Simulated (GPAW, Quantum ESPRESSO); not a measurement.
# Core-hole calculation of the O K edge in IrO2 (P4_2/mnm)

Aim: the O K edge of IrO2 (P4_2/mnm) by two routes, a Lanczos recursion (XSpectra) and a sum over empty bands (GPAW), to see which features are robust.

Calculated with Quantum ESPRESSO 7.5; core-hole supercells, plane-wave PAW PBE, without spin-orbit coupling (first program; GPAW 26.7.0 follows as the second).

An experiment to compare with: “Lithium-Directed Transformation of Amorphous Iridium (Oxy)hydroxides To Produce Active Water Oxidation Catalysts” (2023, pmc:10037335). Amorphous iridium oxyhydroxide was heated with or without residual lithium carbonate, giving either a layered nanocrystalline lithium iridate or rutile IrO2. The products were characterised by diffraction, photoemission and X-ray absorption, and tested as oxygen evolution catalysts in acid. It reports O K-edge features by O K-edge NEXAFS, total electron yield on pelletized powder annealed in air at 500 C; the values are set beside the results at the end.

Report form: the programs' logs are mostly left out.

## Step 1: The starting structure

Symmetry: P4_2/mnm, No. 136, tetragonal system. The conventional cell has a = 4.505 Å, b = 4.505 Å, c = 3.159 Å, α = 90.00°, β = 90.00°, γ = 90.00°. Nearest to Ir lie 6 O at 1.96 to 2.00 Å. Nearest to O lie 3 Ir at 1.96 to 2.00 Å. Farther neighbours and most contacts between anions are not listed.

## Step 2: The field without a hole (Quantum ESPRESSO)

The ground state comes first: it tells whether the system has a gap, which decides how the excited electron is treated.

Input file scf.in:

```
&control
   calculation='scf', prefix='x', pseudo_dir='../pp', outdir='tmp', tprnfor=.true.
/
&system
   ibrav=0, nat=6, ntyp=3, nbnd=26
   ecutwfc=50, ecutrho=360
   occupations='smearing', smearing='mv', degauss=0.015
/
&electrons
   conv_thr=6.0e-08, electron_maxstep=120
   mixing_beta=0.5
/
ATOMIC_SPECIES
Ir 1.0 Ir.pbe-n-kjpaw.UPF
O3 1.0 O.pbe-n-kjpaw.UPF
O 1.0 O.pbe-n-kjpaw.UPF
CELL_PARAMETERS angstrom
  4.50510000 0.00000000 0.00000000
  0.00000000 4.50510000 0.00000000
  0.00000000 0.00000000 3.15860000
ATOMIC_POSITIONS crystal
Ir   0.50000000 0.50000000 0.50000000
Ir   0.00000000 0.00000000 0.00000000
O3   0.80770000 0.19230000 0.50000000
O    0.69230000 0.69230000 0.00000000
O    0.19230000 0.80770000 0.50000000
O    0.30770000 0.30770000 0.00000000
K_POINTS automatic
6 6 8 0 0 0
```

Input file Ir.pbe-n-kjpaw.ld1.in:

```
&input
   title='Ir', zed=77., rel=1, iswitch=3, dft='PBE',
   config='[Xe] 4f14 6s2 6p0 5d7'
/
&inputp
   file_pseudopw='Ir.pbe-n-kjpaw.UPF', author='',
   lpaw=.true.,
   pseudotype=3,
   lloc=-1,
   rcloc=2.1,
   which_augfun='PSQ',
   rmatch_augfun_nc=.true.,
   nlcc=.true.,
   new_core_ps=.true.,
   rcore=1.8,
   tm=.true.,
   lgipaw_reconstruction=.true., use_paw_as_gipaw=.true.
/
6
6S  1  0  2.00  0.00  1.90  2.40  0.0
6S  1  0  0.00  0.40  1.90  2.40  0.0
6P  2  1  0.00  0.00  2.30  2.70  0.0
6P  2  1  0.00  6.40  2.30  2.70  0.0
5D  3  2  7.00  0.00  1.10  2.00  0.0
5D  3  2  0.00  4.30  1.10  2.00  0.0
```

Input file O.pbe-n-kjpaw.ld1.in:

```
&input
   title='O', zed=8., rel=1, iswitch=3, dft='PBE',
   config='[He] 2s2 2p4'
/
&inputp
   file_pseudopw='O.pbe-n-kjpaw.UPF', author='',
   lpaw=.true.,
   pseudotype=3,
   lloc=-1,
   rcloc=1.1,
   which_augfun='PSQ',
   rmatch_augfun_nc=.true.,
   nlcc=.true.,
   new_core_ps=.true.,
   rcore=0.7,
   tm=.true.,
   lgipaw_reconstruction=.true., use_paw_as_gipaw=.true.
/
4
2S  1  0  2.00  0.00  1.00  1.30  0.0
2S  1  0  0.00  1.00  1.00  1.30  0.0
2P  2  1  4.00  0.00  0.90  1.35  0.0
2P  2  1  0.00  0.05  0.90  1.35  0.0
```

Run with:

```bash
> OMP_NUM_THREADS=1 mpirun --oversubscribe --bind-to none -np 4 pw.x -nk 4 -in scf.in > scf.out
```

It took 40 s on 4 MPI ranks of Arm Neoverse V1, shared host; peak memory 0.14 GiB.

Absorbing atoms carry a label of their own (element plus a letter or digit), as the spectrum program needs them as separate species.

The mesh shows no gap, so the system is treated as a metal and the core electron is put at the Fermi level (neutral cell).

## Step 3: Spectrum without a core hole, O atom 3 (Quantum ESPRESSO)

Without a hole the spectrum is the empty density of states of the right symmetry on the absorber, weighted by matrix elements. It needs only the small cell and serves as the baseline.

The absorber has 1 Ir at 1.96 Å and 2 Ir at 2.00 Å (distorted trigonal planar, site symmetry m2m).

Input file xspectra.in:

```
&input_xspectra
   calculation='xanes_dipole', edge='K'
   prefix='x', outdir='tmp', xiabs=2, xe0=11.6079
   xonly_plot=.false., x_save_file='xanes.sav'
   xniter=3000, xcheck_conv=20, xerror=0.005
   xcoordcrys=.false., xepsilon(1)=1, xepsilon(2)=0, xepsilon(3)=0
/
&plot
   xnepoint=413, xemin=-10, xemax=45, terminator=.true., cut_occ_states=.true.
   xgamma=0.4
/
&pseudos
   filecore='../O.wfc'
/
&cut_occ
   cut_desmooth=0.1, cut_stepl=0.05, cut_stepu=0.05, cut_ierror=1e-5
/
7 7 9 0 0 0
```

Run with:

```bash
> OMP_NUM_THREADS=1 mpirun --oversubscribe --bind-to none -np 4 xspectra.x -nk 4 -in xspectra.in > xspectra.out
```

It took 2 min on 4 MPI ranks; peak memory 0.11 GiB; 7.8 min of CPU time.

The O K spectrum, O atom 3, no core hole (energy from the energy zero of the input (xe0, at the border of filled and empty states); intensity scaled to a mean of 1 over the first 20 eV; the points at xe0, where the cut of filled states can leave a spike, are interpolated; polarised curves are means over the symmetry-equivalent atoms):

| E (eV) | isotropic | ε ⊥ c | ε ∥ c |
| --- | --- | --- | --- |
| -2.0 | 0.08 | 0.09 | 0.06 |
| -1.5 | 0.12 | 0.14 | 0.07 |
| -1.0 | 0.19 | 0.23 | 0.09 |
| -0.5 | 0.38 | 0.50 | 0.12 |
| 0.0 | 0.95 | 1.33 | 0.19 |
| 0.5 | 1.24 | 1.72 | 0.28 |
| 1.0 | 0.76 | 0.92 | 0.43 |
| 1.5 | 0.71 | 0.65 | 0.84 |
| 2.0 | 0.98 | 0.77 | 1.40 |
| 2.5 | 1.24 | 0.90 | 1.94 |
| 3.0 | 1.58 | 1.07 | 2.62 |
| 3.5 | 2.04 | 1.35 | 3.41 |
| 4.0 | 2.14 | 1.61 | 3.19 |
| 4.5 | 1.68 | 1.60 | 1.84 |
| 5.0 | 0.93 | 0.97 | 0.85 |
| 5.5 | 0.57 | 0.60 | 0.50 |
| 6.0 | 0.43 | 0.43 | 0.44 |
| 6.5 | 0.41 | 0.40 | 0.42 |
| 7.0 | 0.50 | 0.49 | 0.51 |
| 7.5 | 0.61 | 0.59 | 0.66 |
| 8.0 | 0.78 | 0.77 | 0.80 |
| 8.5 | 1.01 | 0.98 | 1.09 |
| 9.0 | 1.22 | 1.12 | 1.43 |
| 9.5 | 1.33 | 1.20 | 1.59 |
| 10.0 | 1.42 | 1.15 | 1.96 |
| 10.5 | 1.50 | 1.18 | 2.12 |
| 11.0 | 1.58 | 1.16 | 2.43 |
| 11.5 | 1.35 | 1.04 | 1.97 |
| 12.0 | 1.12 | 0.92 | 1.51 |
| 12.5 | 1.04 | 0.97 | 1.18 |
| 13.0 | 1.28 | 1.44 | 0.94 |
| 13.5 | 1.27 | 1.52 | 0.78 |
| 14.0 | 1.20 | 1.48 | 0.65 |
| 14.5 | 1.24 | 1.57 | 0.58 |
| 15.0 | 1.04 | 1.30 | 0.52 |
| 15.5 | 0.88 | 1.08 | 0.49 |
| 16.0 | 0.72 | 0.85 | 0.44 |
| 16.5 | 0.66 | 0.75 | 0.49 |
| 17.0 | 0.58 | 0.62 | 0.49 |
| 17.5 | 0.49 | 0.46 | 0.53 |
| 18.0 | 0.51 | 0.41 | 0.70 |
| 18.5 | 0.46 | 0.33 | 0.71 |
| 19.0 | 0.38 | 0.29 | 0.57 |
| 19.5 | 0.37 | 0.30 | 0.51 |
| 20.0 | 0.38 | 0.35 | 0.43 |
| 20.5 | 0.44 | 0.46 | 0.41 |
| 21.0 | 0.47 | 0.54 | 0.34 |
| 21.5 | 0.49 | 0.59 | 0.28 |
| 22.0 | 0.62 | 0.77 | 0.31 |
| 22.5 | 0.69 | 0.85 | 0.36 |
| 23.0 | 0.56 | 0.67 | 0.33 |
| 23.5 | 0.55 | 0.65 | 0.34 |
| 24.0 | 0.51 | 0.57 | 0.38 |
| 24.5 | 0.42 | 0.43 | 0.41 |
| 25.0 | 0.43 | 0.40 | 0.49 |
| 25.5 | 0.53 | 0.49 | 0.61 |
| 26.0 | 0.64 | 0.65 | 0.62 |
| 26.5 | 0.67 | 0.72 | 0.57 |
| 27.0 | 0.64 | 0.70 | 0.51 |
| 27.5 | 0.54 | 0.58 | 0.46 |
| 28.0 | 0.48 | 0.46 | 0.51 |
| 28.5 | 0.48 | 0.42 | 0.60 |
| 29.0 | 0.51 | 0.42 | 0.71 |
| 29.5 | 0.55 | 0.45 | 0.74 |
| 30.0 | 0.53 | 0.47 | 0.66 |
| 30.5 | 0.50 | 0.44 | 0.62 |
| 31.0 | 0.53 | 0.44 | 0.72 |
| 31.5 | 0.58 | 0.46 | 0.83 |
| 32.0 | 0.64 | 0.48 | 0.97 |

Main maxima below 24 eV (height): 0.3 eV (1.31), 3.8 eV (2.18), 11.0 eV (1.59), 13.2 eV (1.37), 14.3 eV (1.25) and 22.4 eV (0.70). A K edge sees empty p states; the first features are O p mixed into the empty d states of the Ir neighbours, and the broad ones above probably into the cations' higher empty bands.

## Step 4: Another broadening

The final state's lifetime shortens with energy, so measured features broaden above the edge; the saved Lanczos coefficients are redrawn with a width that grows.

Input file xspectra_plot.in:

```
&input_xspectra
   calculation='xanes_dipole', edge='K'
   prefix='x', outdir='tmp', xiabs=2, xe0=11.6079
   xonly_plot=.true., x_save_file='xanes.sav'
   xniter=3000, xcheck_conv=20, xerror=0.005
   xcoordcrys=.false., xepsilon(1)=1, xepsilon(2)=0, xepsilon(3)=0
/
&plot
   xnepoint=413, xemin=-10, xemax=45, terminator=.true., cut_occ_states=.true.
   gamma_mode='variable', gamma_energy(1)=4, gamma_energy(2)=25, gamma_value(1)=0.3, gamma_value(2)=2.5
/
&pseudos
   filecore='../O.wfc'
/
&cut_occ
   cut_desmooth=0.1, cut_stepl=0.05, cut_stepu=0.05, cut_ierror=1e-5
/
7 7 9 0 0 0
```

Run with:

```bash
> OMP_NUM_THREADS=1 xspectra.x -in xspectra_plot.in > xspectra_plot.out
```

It took 9.7 s on 1 MPI rank; peak memory 0.06 GiB.

With a Lorentzian half width 0.3 eV up to 4 eV, rising linearly to 2.5 eV at 25 eV, the maxima are 0.3 eV (1.52), 3.8 eV (2.36) and 10.7 eV (1.32).

## Step 5: Reference energy of the supercell (Quantum ESPRESSO)

The photon energy needs a difference of total energies, so the cell and mesh of the coming hole run are first run without a hole.

Input file scf.in:

```
&control
   calculation='scf', prefix='x', pseudo_dir='../pp', outdir='tmp', tprnfor=.true.
/
&system
   ibrav=0, nat=24, ntyp=2, nbnd=104
   ecutwfc=50, ecutrho=360
   occupations='smearing', smearing='mv', degauss=0.015
/
&electrons
   conv_thr=2.4e-07, electron_maxstep=120
   mixing_beta=0.5
/
ATOMIC_SPECIES
Ir 1.0 Ir.pbe-n-kjpaw.UPF
O 1.0 O.pbe-n-kjpaw.UPF
CELL_PARAMETERS angstrom
  -4.50510000 4.50510000 0.00000000
  -4.50510000 -4.50510000 0.00000000
  4.50510000 0.00000000 6.31720000
ATOMIC_POSITIONS crystal
Ir   0.12500000 0.62500000 0.25000000
Ir   0.62500000 0.12500000 0.25000000
Ir   0.37500000 0.87500000 0.75000000
Ir   0.87500000 0.37500000 0.75000000
Ir   0.00000000 0.00000000 0.00000000
Ir   0.50000000 0.50000000 0.00000000
Ir   0.25000000 0.25000000 0.50000000
Ir   0.75000000 0.75000000 0.50000000
O    0.81730000 0.62500000 0.25000000
O    0.31730000 0.12500000 0.25000000
O    0.06730000 0.87500000 0.75000000
O    0.56730000 0.37500000 0.75000000
O    0.00000000 0.30770000 0.00000000
O    0.50000000 0.80770000 0.00000000
O    0.25000000 0.55770000 0.50000000
O    0.75000000 0.05770000 0.50000000
O    0.43270000 0.62500000 0.25000000
O    0.93270000 0.12500000 0.25000000
O    0.68270000 0.87500000 0.75000000
O    0.18270000 0.37500000 0.75000000
O    0.00000000 0.69230000 0.00000000
O    0.50000000 0.19230000 0.00000000
O    0.25000000 0.94230000 0.50000000
O    0.75000000 0.44230000 0.50000000
K_POINTS automatic
5 5 5 0 0 0
```

Run with:

```bash
> OMP_NUM_THREADS=1 mpirun --oversubscribe --bind-to none -np 4 pw.x -nk 4 -in scf.in > scf.out
```

Elapsed: 9.9 min, on 4 MPI ranks; peak memory 0.5 GiB; 40 min of CPU time.

Reference energy: -3913726.616 eV with the cores included.

## Step 6: The atom with a core hole (Quantum ESPRESSO)

The frozen core must hold the hole, so the absorber gets a data set of its own.

Input file O.pbe-n-kjpaw-1sch.ld1.in:

```
&input
   title='O', zed=8., rel=1, iswitch=3, dft='PBE',
   config='1s1 2s2 2p5'
/
&inputp
   file_pseudopw='O.pbe-n-kjpaw-1sch.UPF', author='',
   lpaw=.true.,
   pseudotype=3,
   lloc=-1,
   rcloc=1.1,
   which_augfun='PSQ',
   rmatch_augfun_nc=.true.,
   nlcc=.true.,
   new_core_ps=.true.,
   rcore=0.7,
   tm=.true.,
   zval=7,
   lgipaw_reconstruction=.true., use_paw_as_gipaw=.true.
/
4
2S  1  0  2.00  0.00  1.00  1.30  0.0
2S  1  0  0.00  1.00  1.00  1.30  0.0
2P  2  1  5.00  0.00  0.90  1.35  0.0
2P  2  1  0.00  0.05  0.90  1.35  0.0
```

Run with:

```bash
> ld1.x < O.pbe-n-kjpaw-1sch.ld1.in > O.pbe-n-kjpaw-1sch.ld1.out
```

The job ended after 0.67 s (1 MPI rank; peak memory 0.12 GiB).

Removing the core electron and adding it to the valence shell costs the free atom 534.9 eV.

## Step 7: Supercell with XCH, O atom 3 (Quantum ESPRESSO)

The holes are 6.4 Å apart. The excited electron is kept in the cell, where it fills the lowest empty states and screens the hole.

scf.in: that of step 5 with these lines changed.

```diff
@@ -4,3 +4,3 @@
 &system
-   ibrav=0, nat=24, ntyp=2, nbnd=104
+   ibrav=0, nat=24, ntyp=3, nbnd=105
    ecutwfc=50, ecutrho=360
@@ -14,2 +14,3 @@
 Ir 1.0 Ir.pbe-n-kjpaw.UPF
+O0 1.0 O.pbe-n-kjpaw-1sch.UPF
 O 1.0 O.pbe-n-kjpaw.UPF
@@ -28,3 +29,3 @@
 Ir   0.75000000 0.75000000 0.50000000
-O    0.81730000 0.62500000 0.25000000
+O0   0.81730000 0.62500000 0.25000000
 O    0.31730000 0.12500000 0.25000000
```

Run with:

```bash
> OMP_NUM_THREADS=1 mpirun --oversubscribe --bind-to none -np 4 pw.x -nk 4 -in scf.in > scf.out
```

Run time: 10 min. Hardware: 4 MPI ranks; peak memory 0.49 GiB.

Energy with the hole: -3913188.074 eV, cores included.

## Step 8: Spectrum with XCH, O atom 3 (Quantum ESPRESSO)

The Lanczos recursion gives the spectrum without computing empty bands; each polarisation needs a run of its own on the full k mesh. xe0 is set between filled and empty states, and states below it are cut, here at the Fermi level, which holds the excited electron. The file of filecore holds the core orbital, taken from the hole-free data set.

xspectra.in: that of step 3 with these lines changed.

```diff
@@ -2,3 +2,3 @@
    calculation='xanes_dipole', edge='K'
-   prefix='x', outdir='tmp', xiabs=2, xe0=11.6079
+   prefix='x', outdir='tmp', xiabs=2, xe0=11.7519
    xonly_plot=.false., x_save_file='xanes.sav'
@@ -17,2 +17,2 @@
 /
-7 7 9 0 0 0
+5 5 5 0 0 0
```

xspectra_1.in, as its differences from xspectra.in of step 8:

```diff
@@ -5,3 +5,3 @@
    xniter=3000, xcheck_conv=20, xerror=0.005
-   xcoordcrys=.false., xepsilon(1)=1, xepsilon(2)=0, xepsilon(3)=0
+   xcoordcrys=.false., xepsilon(1)=0, xepsilon(2)=0, xepsilon(3)=1
 /
```

Run with:

```bash
> OMP_NUM_THREADS=1 mpirun --oversubscribe --bind-to none -np 4 xspectra.x -nk 4 -in xspectra.in > xspectra.out
```

It took 12 min on 4 MPI ranks; peak memory 0.28 GiB.

The O K spectrum, O atom 3, excited-electron core hole (neutral cell) (energy from the energy zero of the input (xe0, at the border of filled and empty states); intensity scaled to a mean of 1 over the first 20 eV; the points at xe0, where the cut of filled states can leave a spike, are interpolated; polarised curves are means over the symmetry-equivalent atoms):

| E (eV) | isotropic | ε ⊥ c | ε ∥ c |
| --- | --- | --- | --- |
| -2.00 | 0.06 | 0.06 | 0.08 |
| -1.25 | 0.09 | 0.08 | 0.12 |
| -0.50 | 0.18 | 0.17 | 0.20 |
| 0.25 | 0.42 | 0.42 | 0.42 |
| 1.00 | 0.76 | 0.57 | 1.13 |
| 1.75 | 1.79 | 1.20 | 2.97 |
| 2.50 | 2.21 | 1.65 | 3.34 |
| 3.25 | 2.01 | 1.72 | 2.57 |
| 4.00 | 1.13 | 1.09 | 1.22 |
| 4.75 | 0.58 | 0.59 | 0.57 |
| 5.50 | 0.40 | 0.41 | 0.38 |
| 6.25 | 0.41 | 0.39 | 0.46 |
| 7.00 | 0.70 | 0.64 | 0.80 |
| 7.75 | 1.19 | 1.08 | 1.41 |
| 8.50 | 1.61 | 1.44 | 1.95 |
| 9.25 | 1.68 | 1.42 | 2.21 |
| 10.00 | 1.63 | 1.36 | 2.16 |
| 10.75 | 1.37 | 1.22 | 1.66 |
| 11.50 | 1.07 | 1.05 | 1.09 |
| 12.25 | 1.08 | 1.25 | 0.75 |
| 13.00 | 1.33 | 1.68 | 0.61 |
| 13.75 | 1.04 | 1.31 | 0.50 |
| 14.50 | 0.91 | 1.14 | 0.45 |
| 15.25 | 0.70 | 0.82 | 0.44 |
| 16.00 | 0.55 | 0.62 | 0.43 |
| 16.75 | 0.51 | 0.52 | 0.50 |
| 17.50 | 0.48 | 0.40 | 0.66 |
| 18.25 | 0.44 | 0.32 | 0.68 |
| 19.00 | 0.40 | 0.31 | 0.57 |
| 19.75 | 0.43 | 0.42 | 0.45 |
| 20.50 | 0.56 | 0.63 | 0.41 |
| 21.25 | 0.61 | 0.75 | 0.34 |
| 22.00 | 0.80 | 1.01 | 0.40 |
| 22.75 | 0.63 | 0.73 | 0.41 |
| 23.50 | 0.63 | 0.70 | 0.47 |
| 24.25 | 0.54 | 0.53 | 0.58 |
| 25.00 | 0.60 | 0.53 | 0.75 |
| 25.75 | 0.82 | 0.81 | 0.85 |
| 26.50 | 0.78 | 0.80 | 0.73 |
| 27.25 | 0.59 | 0.58 | 0.60 |
| 28.00 | 0.57 | 0.47 | 0.76 |
| 28.75 | 0.69 | 0.54 | 0.98 |
| 29.50 | 0.72 | 0.58 | 0.99 |
| 30.25 | 0.67 | 0.56 | 0.89 |
| 31.00 | 0.74 | 0.59 | 1.05 |
| 31.75 | 0.89 | 0.66 | 1.36 |

Main maxima below 24 eV (height): 2.5 eV (2.22), 9.0 eV (1.70), 12.8 eV (1.37) and 22.0 eV (0.81). 

The total-energy difference is 538.54 eV. One term is added: -8.91 eV, since the hole is spin-paired here and a spin-polarised one costs that much less in the free atom (computed apart). The photon energy is then 529.63 eV. The functional leaves an error of a few eV in such absolute values.

## Step 9: Another broadening

xspectra_plot.in: that of step 4 with these lines changed.

```diff
@@ -2,3 +2,3 @@
    calculation='xanes_dipole', edge='K'
-   prefix='x', outdir='tmp', xiabs=2, xe0=11.6079
+   prefix='x', outdir='tmp', xiabs=2, xe0=11.7519
    xonly_plot=.true., x_save_file='xanes.sav'
@@ -17,2 +17,2 @@
 /
-7 7 9 0 0 0
+5 5 5 0 0 0
```

Run with:

```bash
> OMP_NUM_THREADS=1 xspectra.x -in xspectra_plot.in > xspectra_plot.out
```

Run time: 4.4 s. Hardware: 1 MPI rank; peak memory 0.04 GiB.

With a Lorentzian half width 0.3 eV up to 4 eV, rising linearly to 2.5 eV at 25 eV, the maxima are 2.5 eV (2.34) and 9.1 eV (1.49).

## Step 10: Ground state of the crystal (GPAW)

The second program starts from its own ground state, on the same cell and functional.

Input file scf.py:

```python
import numpy as np
from ase import Atoms
from ase.parallel import parprint, paropen
from gpaw import GPAW, PW, FermiDirac, Mixer, MixerDif, setup_paths
from gpaw.test import gen
setup_paths.insert(0, '.')
gen('O', name='nch1s', xcname='PBE', corehole=(1, 0, 0), write_xml=True)
from gpaw.mpi import world
world.barrier()

atoms = Atoms('Ir2O4',
    cell=[[4.5051, 0, 0],
     [0, 4.5051, 0],
     [0, 0, 3.1586]],
    scaled_positions=[[0.5, 0.5, 0.5],
     [0, 0, 0],
     [0.8077, 0.1923, 0.5],
     [0.6923, 0.6923, 0],
     [0.1923, 0.8077, 0.5],
     [0.3077, 0.3077, 0]],
    pbc=True)
atoms.calc = calc = GPAW(legacy_gpaw=True, mode=PW(500, force_complex_dtype=True), xc='PBE', setups={2: 'nch1s'},
    kpts={'size': (6, 6, 8), 'gamma': True}, occupations=FermiDirac(0.05),
    charge=0, mixer=Mixer(0.1, 5, 50), maxiter=150,
    convergence={'density': 0.0001, 'eigenstates': 1e-6}, txt='scf.txt')
energy = atoms.get_potential_energy() + calc.get_reference_energy()
ef = calc.get_fermi_level()
out = dict(energy=energy, fermi=ef, forces=atoms.get_forces().tolist())
parprint(f'all-electron energy {energy:.4f} eV, Fermi level {ef:.4f} eV')
ev = np.array([[calc.get_eigenvalues(k, s) for k in range(len(calc.get_ibz_k_points()))] for s in range(calc.get_number_of_spins())])
out['homo'], out['lumo'], out['counts'] = ev[ev < ef].max(), ev[ev > ef].min(), sorted(set((ev < ef).sum((0, 2)).tolist()))
out['filled'] = (ev[:, 0] < ef).sum(1).tolist()
import json
with paropen('out.json', 'w') as f:
    json.dump(out, f)
```

Run with:

```bash
> OMP_NUM_THREADS=1 mpirun -n 4 gpaw python scf.py
```

The mesh shows no gap, so the system is treated as a metal and the core electron is put at the Fermi level (neutral cell).

[end of part 1 of 3]

[Logs are printed without paths, hosts, clocks, repeated set-up lines and the standing remarks that a program may print on its own settings, such as how far it seeks lower states.]

[Hosts, paths, dates, database ids (printed as entryN), source tags and the programs' standing remarks are cut or masked in the printed files.]

[Lists of maxima count a maximum above −3 eV only where it reaches 4 % of the highest in the window and stands out from its surroundings by 2 % of it (1.5 % where it reaches 55 %); shoulders and weaker maxima are passed over, and of the rest the first, up to two pre-edge ones and the few strongest are named.]
